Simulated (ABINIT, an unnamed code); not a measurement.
Two runs on Sr2MgMoO6 (Fm-3m).

Symmetry: Fm-3m, No. 225, cubic system. Conventional cell: a = 8.003 Å, b = 8.003 Å, c = 8.003 Å, α = 90.00°, β = 90.00°, γ = 90.00°. Sr has 12 O at 2.83 Å nearest. Nearest to Mg lie 6 O at 2.06 Å. Mo has 6 O at 1.94 Å nearest. Nearest to O lie 1 Mo at 1.94 Å and 1 Mg at 2.06 Å and 4 Sr at 2.83 Å. Farther neighbours and most contacts between anions are not listed.

```xyz
10
Lattice="0.0000 4.0015 4.0015 4.0015 0.0000 4.0015 4.0015 4.0015 0.0000" Properties=species:S:1:pos:R:3 pbc="T T T"
Sr    2.0008    2.0008    2.0008
Sr    6.0023    6.0023    6.0023
Mg    4.0015    4.0015    4.0015
Mo    0.0000    0.0000    0.0000
O     1.9427    4.0015    4.0015
O     6.0603    4.0015    4.0015
O     4.0015    1.9427    4.0015
O     4.0015    6.0603    4.0015
O     4.0015    4.0015    1.9427
O     4.0015    4.0015    6.0603
```

The cell and positions are those that the Materials Project relaxed with its own functionals (PBE, PBE+U or r2SCAN), kept fixed.

The first (ABINIT, G0W0 on LDA, norm-conserving files, 2×2×2 mesh, 124 bands, screening to 114.3 eV, Godby-Needs plasmon pole) moved the gap on the mesh from 1.89 eV to 3.67 eV.

What gap does the second give (unnamed code, G0W0 on LDA, PAW, 2×2×2 mesh, 124 bands, screening to 114.29 eV, contour deformation)?

3.41 eV, that is −0.26 eV from the first. The starting gaps already differ by −0.07 eV, and the corrections by −0.19 eV.

In the G0W0 run levels were corrected at 2 k points alone, so a gap called «on the mesh» is the least over those, and an edge elsewhere would be missed.

The 2×2×2 mesh is coarse for this cell (its supercell is 11 Å along the shortest edge). The RPA ε∞ on it, from the LDA start, is 6.25; such meshes misread the long-range screening, most where the gap is narrow.

Wall times in the study that this comes from, which may hold more runs than are used here (LDA, Sr2MgMoO6, 10 atoms), on shared hosts:

| program | run | k-mesh | cutoff | bands | empty bands | screening cutoff | frequencies | hardware | wall time |
| --- | --- | --- | --- | --- | --- | --- | --- | --- | --- |
| unnamed code | G0W0 | 2×2×2 | 420 eV | – | 84 | 114.3 eV | contour deformation | 4 threads of Arm Neoverse N1 | 6.5 s |

Each time is that of one step. Some steps read the files of earlier runs, which need not all be listed here.

[Paths, hosts, dates, memory and timing lines, banners, echoed tables and standing remarks are left out of the program output.]

[Logs are printed without paths, hosts, clocks, repeated set-up lines and the standing remarks that a program may print on its own settings, such as how far it seeks lower states.]

[Runs of the session that timed out or met a known fault of the program may be left out.]

[Hosts, paths, dates, database ids (printed as entryN), source tags and the programs' standing remarks are cut or masked in the printed files.]

[G0W0 gaps are taken among the corrected bands and points alone; a level outside them can change the order at an edge.]

[Where the unnamed code stands beside ABINIT at settings called matched, ABINIT's density can come from a denser mesh and the files from another edition; pairs whose starting gaps differed by over 0.03 eV were left out, so agreement reads better than it is.]
